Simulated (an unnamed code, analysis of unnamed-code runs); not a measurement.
# V_O in Na2WO4 (Fd-3m), charge +1

Aim: the structure, spin and electronic states of V_O in Na2WO4 (Fd-3m) with charge +1. The model is a cell of 56 host atoms with 1 O taken out.

Main program and level: unnamed code; plane-wave PAW DFT, LDA; relaxation and single points of a defect supercell at fixed charge in a uniform background.

## (1) Starting point

The cell holds 55 atoms: 16 Na, 8 W and 31 O. Cell: a = 8.932 Å, b = 8.932 Å, c = 8.932 Å, α = 90.0°, β = 90.0°, γ = 90.0°. It derives from Na2WO4 (space group Fd-3m). Nearest the centre at fractional (0.385, 0.385, 0.385): W24 at 1.78 Å, Na1 at 2.33 Å, Na9 at 2.33 Å, Na5 at 2.33 Å, O42 at 2.90 Å, O52 at 2.90 Å, O47 at 2.90 Å, O25 at 3.16 Å. The cell carries charge +1.

The host's dielectric constants go in as inputs: 2.87 for the electrons alone, 6.09 with the ions, from a response run on this crystal (DFPT, PBEsol) at that run's own cell.

The cell's shortest repeat is 8.9 Å.

The total moment is held at 1 μB.

## (2) Geometry, LDA

Each atom starts 0.05 Å or so off its site in a random direction: a symmetric start keeps its symmetry, and would miss off-centre moves and Jahn–Teller distortions. Forces are taken at the zone centre alone. The cell holds 1 electron fewer than the neutral one, with a uniform background that keeps it neutral on the whole. The electron count is odd, so at least one spin is unpaired; this run locks the moment at 1 μB.

Input file qp1_M1.relax_smeared/input.yaml:

```yaml
crystal:
  lattice:
    - [8.93201855, 0.0, 0.0]
    - [0.0, 8.93201855, 0.0]
    - [0.0, 0.0, 8.93201855]
  atoms:
    - { symbol: Na, position: [0.125, 0.375, 0.375] }
    - { symbol: Na, position: [0.125, 0.875, 0.875] }
    - { symbol: Na, position: [0.625, 0.375, 0.875] }
    - { symbol: Na, position: [0.625, 0.875, 0.375] }
    - { symbol: Na, position: [0.375, 0.125, 0.375] }
    - { symbol: Na, position: [0.375, 0.625, 0.875] }
    - { symbol: Na, position: [0.875, 0.125, 0.875] }
    - { symbol: Na, position: [0.875, 0.625, 0.375] }
    - { symbol: Na, position: [0.375, 0.375, 0.125] }
    - { symbol: Na, position: [0.375, 0.875, 0.625] }
    - { symbol: Na, position: [0.875, 0.375, 0.625] }
    - { symbol: Na, position: [0.875, 0.875, 0.125] }
    - { symbol: Na, position: [0.125, 0.125, 0.125] }
    - { symbol: Na, position: [0.125, 0.625, 0.625] }
    - { symbol: Na, position: [0.625, 0.125, 0.625] }
    - { symbol: Na, position: [0.625, 0.625, 0.125] }
    - { symbol: W, position: [0.25, 0.25, 0.75] }
    - { symbol: W, position: [0.25, 0.75, 0.25] }
    - { symbol: W, position: [0.75, 0.25, 0.25] }
    - { symbol: W, position: [0.75, 0.75, 0.75] }
    - { symbol: W, position: [0.0, 0.0, 0.5] }
    - { symbol: W, position: [0.0, 0.5, 0.0] }
    - { symbol: W, position: [0.5, 0.0, 0.0] }
    - { symbol: W, position: [0.5, 0.5, 0.5] }
    - { symbol: O, position: [0.36491921, 0.13508079, 0.63508079] }
    - { symbol: O, position: [0.36491921, 0.63508079, 0.13508079] }
    - { symbol: O, position: [0.86491921, 0.13508079, 0.13508079] }
    - { symbol: O, position: [0.86491921, 0.63508079, 0.63508079] }
    - { symbol: O, position: [0.13508079, 0.36491921, 0.63508079] }
    - { symbol: O, position: [0.13508079, 0.86491921, 0.13508079] }
    - { symbol: O, position: [0.63508079, 0.36491921, 0.13508079] }
    - { symbol: O, position: [0.63508079, 0.86491921, 0.63508079] }
    - { symbol: O, position: [0.13508079, 0.13508079, 0.86491921] }
    - { symbol: O, position: [0.13508079, 0.63508079, 0.36491921] }
    - { symbol: O, position: [0.63508079, 0.13508079, 0.36491921] }
    - { symbol: O, position: [0.63508079, 0.63508079, 0.86491921] }
    - { symbol: O, position: [0.36491921, 0.36491921, 0.86491921] }
    - { symbol: O, position: [0.36491921, 0.86491921, 0.36491921] }
    - { symbol: O, position: [0.86491921, 0.36491921, 0.36491921] }
    - { symbol: O, position: [0.86491921, 0.86491921, 0.86491921] }
    - { symbol: O, position: [0.38508079, 0.11491921, 0.11491921] }
    - { symbol: O, position: [0.38508079, 0.61491921, 0.61491921] }
    - { symbol: O, position: [0.88508079, 0.11491921, 0.61491921] }
    - { symbol: O, position: [0.88508079, 0.61491921, 0.11491921] }
    - { symbol: O, position: [0.11491921, 0.38508079, 0.11491921] }
    - { symbol: O, position: [0.11491921, 0.88508079, 0.61491921] }
    - { symbol: O, position: [0.61491921, 0.38508079, 0.61491921] }
    - { symbol: O, position: [0.61491921, 0.88508079, 0.11491921] }
    - { symbol: O, position: [0.11491921, 0.11491921, 0.38508079] }
    - { symbol: O, position: [0.11491921, 0.61491921, 0.88508079] }
    - { symbol: O, position: [0.61491921, 0.11491921, 0.88508079] }
    - { symbol: O, position: [0.61491921, 0.61491921, 0.38508079] }
    - { symbol: O, position: [0.38508079, 0.38508079, 0.38508079] }
    - { symbol: O, position: [0.38508079, 0.88508079, 0.88508079] }
    - { symbol: O, position: [0.88508079, 0.38508079, 0.88508079] }
    - { symbol: O, position: [0.88508079, 0.88508079, 0.38508079] }
  supercell: [1, 1, 1]
  defects: [{ vacancy: 52 }]
total_charge: 1
basis:
  ecutwfc: 420
  xc_grid: 2
hamiltonian:
  xc: lda
kpoints:
  mp_grid: { grid: [1, 1, 1] }
magnetization:
  spin_polarized: true
  initial_magnetization: 1
  spin_locking: { lock_magnetization: hard }
scf:
  occupations: { method: fermi_dirac, width: 0.01 }
  max_iter: 80
output:
  forces: true
  charged_corrections: { epsilon: 2.87, static_epsilon: 6.09 }
relax:
  f_tol: 0.01
  max_steps: 80
  random_displacement: { amplitude: 0.05, seed: 7 }
checkpoint:
  write: "../qp1_M1.relax_smeared.run"
  compress: false
  write_wavefunctions: true
  write_every: 100000
```

Run with:

```bash
> dft run input.yaml --threads 4 --pin off --max-ram 7536MiB --backend cpu --events-out ev --progress --plain --runs-dir out
```

Numbers of over 12 decimals in the logs are rounded to 6 here.

Log:

```text
[... repeated set-up lines and file paths are left out, and long positions are rounded to six places ...]
Engine: dft, x86_64-unknown-linux-gnu
Pseudopotentials: kind: paw
Pseudopotential: Na, paw, valence charge 9, recommended cutoff 420 eV (normal), Na.paw
Pseudopotential: W, paw, valence charge 14, recommended cutoff 420 eV (normal), W.paw
Pseudopotential: O, paw, valence charge 6, recommended cutoff 420 eV (normal), O.paw
Functional definition: SPW92
  exchange = slater_x
  correlation = pw_c
Crystal: 55 atoms, lattice volume = 712.605 Å³
Basis set: ecut = 420 eV, 13949 PW (Γ), exchange–correlation on 120×120×120 points (8 copies of the dense FFT grid, shifted against one another)
Bands: 276, of which v1, the nominal top of the filled ones, is band 221 counted from 1 (220 counted from 0)
Symmetry: 1 space group operations
k-points: 1
Non-local potential: Na, projectors of the file, l = 0: 3, l = 1: 2, l = 2: 1
Non-local potential: W, projectors of the file, l = 0: 3, l = 1: 2, l = 2: 2, l = 3: 1
Non-local potential: O, projectors of the file, l = 0: 2, l = 1: 2, l = 2: 1
PAW form: soft (Blöchl's): semilocal exchange-correlation on the pseudo side does not see the compensation charge
PAW frozen core: Na, regenerated for the run's functional, and the local potential with it (the file was generated under x = pbe(κ = 0.804, μ = 0.219515), c = pbe(β = 0.066725))
PAW frozen core: W, regenerated for the run's functional, and the local potential with it (the file was generated under x = pbe(κ = 0.804, μ = 0.219515), c = pbe(β = 0.066725))
PAW frozen core: O, regenerated for the run's functional, and the local potential with it (the file was generated under x = pbe(κ = 0.804, μ = 0.219515), c = pbe(β = 0.066725))
PAW one-centre angular grid: Na, 110 points (default); XC on 64 Gauss nodes
PAW one-centre angular grid: W, 590 points (default); XC on 64 Gauss nodes
PAW one-centre angular grid: O, 110 points (default); XC on 64 Gauss nodes
Initial density: superposition of atomic densities (chi_scale 0.1, normalization cell, long waves kept (reshape's long-wave potential 0.28 eV rms))
Starting moments: Σ|m| = 1 μB on 55 of 55 sites
Initial wavefunctions: pseudopotential atomic-orbital guess
Functional: x = slater, c = lda
SCF iter   1: F=—  HF=-121727.737608 eV  |F-HF|=—  |Δ(HF+E_count)|=         —  Δρ=4.66e-2 (↑4.63e-2 ↓4.66e-2)  dr2=9.96e1  dr2_m=4.74e-2  M=1.000 μB ∫|m|=1.012 μB  β_m=0.30  ethr=3.10e-3  ⟨swp⟩=6.0  Hψ=1850  notcnv=0  defer=19
preconditioner: auto → Resta (q_TF=auto, 2.519 Å⁻¹)  ε∞=4.4  [insulator: Δε(μ)=0.331 eV  Ē_g=11.882 eV  σ=0.010 eV  W_gap=1.00  n_scr=178 (ndim 8)  ℏωp=21.9 eV  f_vac=0.000  D(μ)=0.00/eV (n_scr^D=0)  ε∞_Penn≈4.4]
spin=Collinear: Resta preconditioning applied to the charge; magnetization (m = ρ↑ − ρ↓) channel mixes plain (no charge-response kernel on spin).
SCF iter   2: F=—  HF=-121740.420241 eV  |F-HF|=—  |Δ(HF+E_count)|=    1.27e1  Δρ=3.11e-2 (↑3.08e-2 ↓3.11e-2)  dr2=4.86e1  dr2_m=4.29e-2  M=1.000 μB ∫|m|=1.023 μB  β_m=0.60  ethr=3.10e-3  ⟨swp⟩=3.0  Hψ=994  notcnv=0  defer=102
SCF iter   3: F=—  HF=-121761.107011 eV  |F-HF|=—  |Δ(HF+E_count)|=    2.07e1  Δρ=8.46e-3 (↑8.46e-3 ↓8.26e-3)  dr2=3.64e0  dr2_m=1.24e-2  M=1.000 μB ∫|m|=1.030 μB  β_m=0.72  ethr=3.10e-3  ⟨swp⟩=4.0  Hψ=997  notcnv=0  defer=102
SCF iter   4: F=—  HF=-121759.781414 eV  |F-HF|=—  |Δ(HF+E_count)|=    1.33e0  Δρ=2.95e-3 (↑2.95e-3 ↓2.77e-3)  dr2=3.01e-1  dr2_m=1.22e-3  M=1.000 μB ∫|m|=1.036 μB  β_m=0.78  ethr=8.26e-4  ⟨swp⟩=3.5  Hψ=759  notcnv=0  defer=102
SCF iter   5: F=—  HF=-121759.935480 eV  |F-HF|=—  |Δ(HF+E_count)|=   1.54e-1  Δρ=1.38e-3 (↑1.38e-3 ↓1.33e-3)  dr2=6.28e-2  dr2_m=2.85e-4  M=1.000 μB ∫|m|=1.041 μB  β_m=0.89  ethr=6.82e-5  ⟨swp⟩=4.0  Hψ=965  notcnv=0  defer=102
SCF iter   6: F=—  HF=-121759.918868 eV  |F-HF|=—  |Δ(HF+E_count)|=         —  Δρ=8.32e-4 (↑7.59e-4 ↓8.32e-4)  dr2=1.87e-2  dr2_m=5.32e-5  M=1.000 μB ∫|m|=1.051 μB  β_m=0.89  ethr=1.42e-5  ⟨swp⟩=4.0  Hψ=961  notcnv=0  defer=102
Mixer restart at iter 6: flushing history
SCF iter   7: F=—  HF=-121759.934040 eV  |F-HF|=—  |Δ(HF+E_count)|=   1.52e-2  Δρ=4.88e-4 (↑4.88e-4 ↓4.75e-4)  dr2=4.30e-3  dr2_m=6.64e-6  M=1.000 μB ∫|m|=1.052 μB  β_m=0.79  ethr=4.25e-6  ⟨swp⟩=3.5  Hψ=889  notcnv=0  defer=102
SCF iter   8: F=—  HF=-121759.933107 eV  |F-HF|=—  |Δ(HF+E_count)|=   9.33e-4  Δρ=8.79e-5 (↑8.30e-5 ↓8.79e-5)  dr2=4.20e-4  dr2_m=2.10e-6  M=1.000 μB ∫|m|=1.052 μB  β_m=0.89  ethr=9.76e-7  ⟨swp⟩=2.0  Hψ=810  notcnv=0  defer=102
SCF iter   9: F=—  HF=-121759.933010 eV  |F-HF|=—  |Δ(HF+E_count)|=   9.65e-5  Δρ=3.76e-5 (↑3.76e-5 ↓3.76e-5)  dr2=4.80e-5  dr2_m=5.59e-8  M=1.000 μB ∫|m|=1.052 μB  β_m=0.95  ethr=9.52e-8  ⟨swp⟩=2.0  Hψ=764  notcnv=0  defer=102
SCF iter  10: F=—  HF=-121759.933016 eV  |F-HF|=—  |Δ(HF+E_count)|=   5.70e-6  Δρ=1.62e-5 (↑1.62e-5 ↓1.60e-5)  dr2=6.95e-6  dr2_m=6.84e-9  M=1.000 μB ∫|m|=1.052 μB  β_m=0.93  ethr=1.09e-8  ⟨swp⟩=2.0  Hψ=941  notcnv=0  defer=102
SCF iter  11: F=—  HF=-121759.933015 eV  |F-HF|=—  |Δ(HF+E_count)|=   8.94e-7  Δρ=8.12e-6 (↑7.94e-6 ↓8.12e-6)  dr2=2.36e-6  dr2_m=9.08e-10  M=1.000 μB ∫|m|=1.052 μB  β_m=0.84  ethr=1.58e-9  ⟨swp⟩=2.0  Hψ=967  notcnv=0  defer=102
SCF iter  12: F=-121759.933015 eV  HF=-121759.933015 eV  |F-HF|=3.38e-8  |Δ(HF+E_count)|=   5.75e-8  Δρ=1.20e-6 (↑1.20e-6 ↓1.10e-6)  dr2=5.72e-8  dr2_m=5.27e-10  M=1.000 μB ∫|m|=1.052 μB  ethr=5.35e-10  ⟨swp⟩=2.0  Hψ=1489  notcnv=0
SCF 1 converged in 12 iterations: F = -121759.933015 eV  dr2 = 5.72e-8
  greatest PAW one-centre occupation: 1.000 electrons in one spin orbital (limit 2), on the W atom at site 23 (counted from 0), in its partial waves of l = 0
relax step   1: F+E_penalty+E_count = -121759.93301502 eV  Δ(F+E_penalty+E_count) = +0.000e0 eV  max|allowed force component| = 4.347e0 eV/Å  Δτ_max = 0.0000 Å  (12 SCF iters, dr2 threshold 2.50e-6 eV, accepted)
[... the SCF cycles and remarks between the steps are left out from here to the last step ...]
relax step   2: F+E_penalty+E_count = -121761.59876157 eV  Δ(F+E_penalty+E_count) = -1.666e0 eV  max|allowed force component| = 5.197e-1 eV/Å  Δτ_max = 0.1975 Å  (8 SCF iters, dr2 threshold 1.00e-4 eV, accepted)
relax step   3: F+E_penalty+E_count = -121761.78702579 eV  Δ(F+E_penalty+E_count) = -1.883e-1 eV  max|allowed force component| = 1.364e-1 eV/Å  Δτ_max = 0.1263 Å  (7 SCF iters, dr2 threshold 1.69e-5 eV, accepted)
relax step   4: F+E_penalty+E_count = -121761.79863933 eV  Δ(F+E_penalty+E_count) = -1.161e-2 eV  max|allowed force component| = 1.585e-2 eV/Å  Δτ_max = 0.0467 Å  (7 SCF iters, dr2 threshold 1.16e-6 eV, accepted)
SCF iter   1: F=—  HF=-121761.799232 eV  |F-HF|=—  |Δ(HF+E_count)|=         —  Δρ=1.52e-4 (↑1.46e-4 ↓1.52e-4)  dr2=3.63e-4  dr2_m=1.85e-6  M=1.000 μB ∫|m|=1.069 μB  β_m=0.65  ethr=6.23e-7  ⟨swp⟩=4.0  Hψ=1174  notcnv=0  defer=101
SCF iter   2: F=—  HF=-121761.798847 eV  |F-HF|=—  |Δ(HF+E_count)|=   3.85e-4  Δρ=6.22e-5 (↑6.08e-5 ↓6.22e-5)  dr2=6.89e-5  dr2_m=2.77e-7  M=1.000 μB ∫|m|=1.069 μB  β_m=0.65  ethr=8.23e-8  ⟨swp⟩=2.0  Hψ=652  notcnv=0  defer=101
SCF iter   3: F=—  HF=-121761.798824 eV  |F-HF|=—  |Δ(HF+E_count)|=   2.29e-5  Δρ=1.20e-5 (↑1.20e-5 ↓1.19e-5)  dr2=3.77e-6  dr2_m=3.24e-9  M=1.000 μB ∫|m|=1.070 μB  β_m=0.64  ethr=1.56e-8  ⟨swp⟩=2.0  Hψ=896  notcnv=0  defer=101
SCF iter   4: F=—  HF=-121761.798823 eV  |F-HF|=—  |Δ(HF+E_count)|=   8.07e-7  Δρ=4.66e-6 (↑4.51e-6 ↓4.66e-6)  dr2=5.87e-7  dr2_m=1.04e-9  M=1.000 μB ∫|m|=1.070 μB  β_m=0.82  ethr=8.55e-10  ⟨swp⟩=2.0  Hψ=896  notcnv=0  defer=101
SCF iter   5: F=—  HF=-121761.798823 eV  |F-HF|=—  |Δ(HF+E_count)|=   1.66e-7  Δρ=9.99e-7 (↑9.39e-7 ↓9.99e-7)  dr2=3.39e-8  dr2_m=9.57e-11  M=1.000 μB ∫|m|=1.070 μB  β_m=0.90  ethr=1.33e-10  ⟨swp⟩=2.0  Hψ=862  notcnv=0  defer=101
SCF iter   6: F=-121761.798823 eV  HF=-121761.798823 eV  |F-HF|=2.34e-8  |Δ(HF+E_count)|=   5.31e-9  Δρ=9.52e-7 (↑9.52e-7 ↓9.36e-7)  dr2=2.63e-8  dr2_m=9.38e-12  M=1.000 μB ∫|m|=1.070 μB  ethr=7.69e-12  ⟨swp⟩=2.0  Hψ=1681  notcnv=0
SCF 5 converged in 6 iterations: F = -121761.798823 eV  dr2 = 2.63e-8
relax step   5: F+E_penalty+E_count = -121761.79882308 eV  Δ(F+E_penalty+E_count) = -1.838e-4 eV  max|allowed force component| = 1.629e-3 eV/Å  Δτ_max = 0.0028 Å  (6 SCF iters, accepted)
NSCF: frozen V_eff on 1 k-points
the band table was solved once a step of the walk had ended and its energy, with any forces and stress, was formed, with the checks that follow a solve (2070 applications of the Hamiltonian). They found nothing against the state; [...]
SCF converged after 6 iterations
Stability checked in part: among states of this total moment the steps that led to this state did not find it unstable. No probe was made; neither looks for a lower state of another moment (fixed_total_moment; see scf.lower_state_search)
Magnetization: 1.0000 μB (221.0000 up, 220.0000 down)
Absolute magnetization: 1.0714 μB (∫|ρ↑−ρ↓|, with the PAW one-centre terms)
Spin contamination: 0.0025 ħ² per cell (⟨S²⟩ above its minimum at these occupations)
Per-site moments (μB) at R_I (Å): [(0.000653968, 0.921911), (-1.327745953943954e-5, 0.954873), (0.000126342, 0.949770), [... 52 left out ...]
Free energy (F): -121761.798823 eV
Harris-Foulkes:  -121761.798823 eV  (|F-HF|=2.34e-8)
Internal energy: -121761.798823 eV  (E = F + TS)
E sigma→0 (E₀):  -121761.798823 eV
Fermi energy:    6.361796 (↑ 7.160374, ↓ 5.740296) eV
--- Per-component energies (eV) ---
  E_band       = -5648.117484
  E_kinetic    = 10907.097684
  E_local      = -39273.155762  (includes V_loc(G=0)·N_el)
  E_nonlocal   = 3463.820760
  E_hartree    = 13817.124759
  E_xc         = -4954.392458
  E_vxc        = -5563.947832  (∫ρ·V_xc dr)
  E_paw        = -74947.212776  (= ΣΔE_a)
  E_vpaw       = -2816.257352  (= ΣTr[D̂ρ^β])
  E_aug_tail   = 0.077843  (compensation charges beyond the density's cutoff)
  E_ewald      = -30782.682903
  E_core_change = 7.524030  (= ΣΔE_core)
  E_smearing   = -0.000000  (= −TS)
  E_closure    = 0.000000  (closes the sum)
  E_deformation_potential = 14.962345  (in the stress; not in F)
  Σ components = -121761.798823   (vs F -121761.798823, Δ=0.00e0)
--- Forces (eV/Å), atoms counted from 1 ---
  atom   1  Na    -0.00064081     0.00010793    -0.00052931
  atom   2  Na    -0.00004174    -0.00021944    -0.00023090
  [... 2 atoms left out ...]
  atom   5  Na    -0.00041925    -0.00043601    -0.00060247
  [... 3 atoms left out ...]
  atom   9  Na    -0.00056601    -0.00021455    -0.00072293
  [... 14 atoms left out ...]
  atom  24  W      0.00111833     0.00113533     0.00075925
  atom  25  O     -0.00024755    -0.00013880    -0.00114564
  atom  26  O      0.00000218    -0.00163024     0.00043106
  [... 7 atoms left out ...]
  atom  34  O     -0.00004637    -0.00021100    -0.00019006
  [... 7 atoms left out ...]
  atom  42  O     -0.00098344     0.00019380     0.00017765
  [... 4 atoms left out ...]
  atom  47  O      0.00050067    -0.00089581     0.00009033
  [... 4 atoms left out ...]
  atom  52  O      0.00114832     0.00107292    -0.00087844
  [... 3 atoms left out ...]
  max |Σ_I F_I| component: 4.48e-5 eV/Å
--- Charged-cell corrections in eV (Makov–Payne, q = +1.000 e, ε = 6.090) ---
  F (periodic)     = -121761.798823  (uncorrected; the corrections below are reported, never added to it)
  E_corr1          = +0.375543  (monopole, q²α_M/2εL)
  F Makov-Payne    = -121761.423280  (F + E_corr1; no measured alignment; for a localised charge, not one spread in a band: unchecked)
  no potential alignment in this run, which stands beside a crystal: run the host's input off dft write-host-input, and read the two finished runs by dft place-levels (neither reads a slab, a wire or a sheet, whose cell leaves a vacuum)
--- Band table (eV) ---
  k-point 0 ↑: bands = ["-68.7965", "-68.2138", "-68.2138", "-68.2137", [... 268 left out ...] "14.8291", "14.8511", "14.8511", "14.9157"]
  k-point 0 ↓: bands = ["-68.5912", "-68.2139", "-68.2139", "-68.2138", [... 268 left out ...] "14.8406", "14.8657", "14.8658", "14.9344"]
--- Relaxed structure (5 steps of the walk, 5 accepted, 0 SCFs on fresh bases) ---
  F+E_penalty+E_count = -121761.79882308 eV   max|allowed force component| = 1.629e-3 eV/Å
  atoms:
    - { symbol: Na, position: [0.103981, 0.369217, 0.369699] }
    - { symbol: Na, position: [0.125277, 0.874160, 0.874603] }
    [... 2 atoms left out ...]
    - { symbol: Na, position: [0.370396, 0.102821, 0.369699] }
    [... 3 atoms left out ...]
    - { symbol: Na, position: [0.370416, 0.369263, 0.103269] }
    [... 14 atoms left out ...]
    - { symbol: W, position: [0.512868, 0.511713, 0.512213] }
    - { symbol: O, position: [0.368767, 0.139377, 0.623854] }
    - { symbol: O, position: [0.368773, 0.623440, 0.139787] }
    [... 7 atoms left out ...]
    - { symbol: O, position: [0.140566, 0.623358, 0.368045] }
    [... 7 atoms left out ...]
    - { symbol: O, position: [0.388833, 0.618558, 0.619022] }
    [... 4 atoms left out ...]
    - { symbol: O, position: [0.619705, 0.387669, 0.619020] }
    [... 4 atoms left out ...]
    - { symbol: O, position: [0.619656, 0.618497, 0.388110] }
    [... 3 atoms left out ...]
```

Run time: 24 s. Hardware: 4 threads of Intel Xeon 6975P-C (Granite Rapids), shared host; peak memory 1.5 GiB.

The steps of the relaxation:

| step | energy less that of the first step (eV) | largest force component (eV/Å) |
| --- | --- | --- |
| 1 | 0.0000 | 4.3473 |
| 2 | -1.6657 | 0.5197 |
| 3 | -1.8540 | 0.1364 |
| 4 | -1.8656 | 0.0159 |
| 5 | -1.8658 | 0.0016 |

The atoms that moved most (Å, from the sites as typed, ahead of the random displacement, the mean shift of all atoms taken out):

```csv
atom,dx,dy,dz,length
Na1,-0.192,-0.046,-0.045,0.203
Na5,-0.046,-0.192,-0.045,0.203
Na9,-0.045,-0.045,-0.192,0.203
W24,0.111,0.111,0.111,0.192
O37,0.031,0.031,-0.104,0.113
O39,-0.104,0.031,0.031,0.113
O38,0.031,-0.104,0.031,0.113
O34,0.045,-0.099,0.030,0.112
```

The largest force component ends at 0.0016 eV/Å, within the tolerance of 0.01 eV/Å. The energy fell by 1.87 eV, counted from the randomly displaced start.

Neighbours of the ideal centre at the end:

```
atom  distance (Å)
 W24         1.968
 Na1         2.519
 Na9         2.525
 Na5         2.528
 O42         2.952
 O52         2.956
 O47         2.959
 O34         3.053
 O29         3.057
 O26         3.058
 O25         3.064
 O31         3.066
 O35         3.068
```

(Part 1 of 2 ends here.)

[Logs are printed without paths, hosts, clocks, repeated set-up lines and the standing remarks that a program may print on its own settings, such as how far it seeks lower states.]

[Hosts, paths, dates, database ids (printed as entryN), source tags and the programs' standing remarks are cut or masked in the printed files.]

[A defect's name tells the site on which it was built; relaxed atoms can leave that site.]

[For some hosts the program warned that the k-mesh of the response run may be too coarse for force constants and the static dielectric constant; such warnings are not shown here.]
